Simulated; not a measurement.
# BAs (F-43m): gap on mesh against volume, fitted and tested on a withheld row

System: BAs (F-43m), 1 B and 1 As in the cell. From the study “BAs (F-43m): zone-centre modes under pressure”.

Method: DFT PBE, scalar-relativistic, plane waves, PAW; PAW set soft_1. Settings shared by all rows: cutoff 420 eV. Only the zone centre was solved, so an instability at another wavevector cannot show here.

Each row is one cell with its response, relaxed at fixed volume as far as symmetry leaves anything free; energies are extrapolated to zero smearing, and E0 is that at rest; shape and atoms are relaxed in each cell where symmetry leaves them free.

Computed values, one withheld:

| volume (Å³/atom) | gap on mesh (eV) |
| --- | --- |
| 12.514 | ? |
| 12.792 | 1.1241 |
| 13.07 | 1.1478 |
| 13.349 | 1.1705 |
| 13.627 | 1.1922 |
| 13.766 | 1.2028 |
| 13.905 | 1.2130 |
| 14.183 | 1.2328 |
| 14.461 | 1.2518 |
| 14.739 | 1.2699 |

Choose a law, fit it, and give the withheld gap on mesh (volume = 12.514 Å³/atom).

**Law.** While the same band edges bound the gap, it moves smoothly with the deformation; a parabola in u = ln(V/13.766) holds the slope and its change. In symbols, E_g = c0 + c1 u + c2 u², with gap on mesh in eV.

**Fit.** Least squares on 9 rows gives c0 = 1.20273, c1 = 1.02637 and c2 = -0.620239.

| volume (Å³/atom) | u | computed | fit | computed − fit |
| --- | --- | --- | --- | --- |
| 12.792 | -0.073382 | 1.1241 | 1.12407 | 0.00003 |
| 13.07 | -0.051882 | 1.1478 | 1.14781 | -0.00001 |
| 13.349 | -0.03076 | 1.1705 | 1.17057 | -0.00007 |
| 13.627 | -0.010149 | 1.1922 | 1.19225 | -0.00005 |
| 13.766 | 0 | 1.2028 | 1.20273 | 0.00007 |
| 13.905 | 0.010047 | 1.2130 | 1.21298 | 0.00002 |
| 14.183 | 0.029842 | 1.2328 | 1.23281 | -0.00001 |
| 14.461 | 0.049254 | 1.2518 | 1.25178 | 0.00002 |
| 14.739 | 0.068295 | 1.2699 | 1.26993 | -0.00003 |

The slope at u = 0 is 1.03 eV per unit of ln V, the volume deformation potential of the gap.

**Prediction.** At volume = 12.514 Å³/atom, u = -0.095354, so the law predicts 1.09922 eV. The computed value is 1.0993 eV, 0.00008 above the prediction (under 0.1 % of it). The row lies beyond the fitted rows, so this is an extrapolation. The miss is 1.9 times the rms residual of the fit, 0.00004.

Measured cost of this study's runs, whether or not they are used above (PBE, BAs, 2 atoms, cutoff 420 eV), all on 4 threads of Arm Neoverse V1, shared host:

| run | k-mesh | runs | wall time |
| --- | --- | --- | --- |
| cell relaxation | 10×10×10 | 1 | 2.7 s |
| cell relaxation | 12×12×12 | 1 | 3.4 s |
| DFPT phonons and Raman tensors | 12×12×12 | 1 | 96 s |
| SCF | 12×12×12 | 9 | 0.88 to 1.1 s each |
| DFPT phonons | 12×12×12 | 9 | 24 to 26 s each |

[Hosts, paths, dates, database ids (printed as entryN), source tags and the programs' standing remarks are cut or masked in the printed files.]
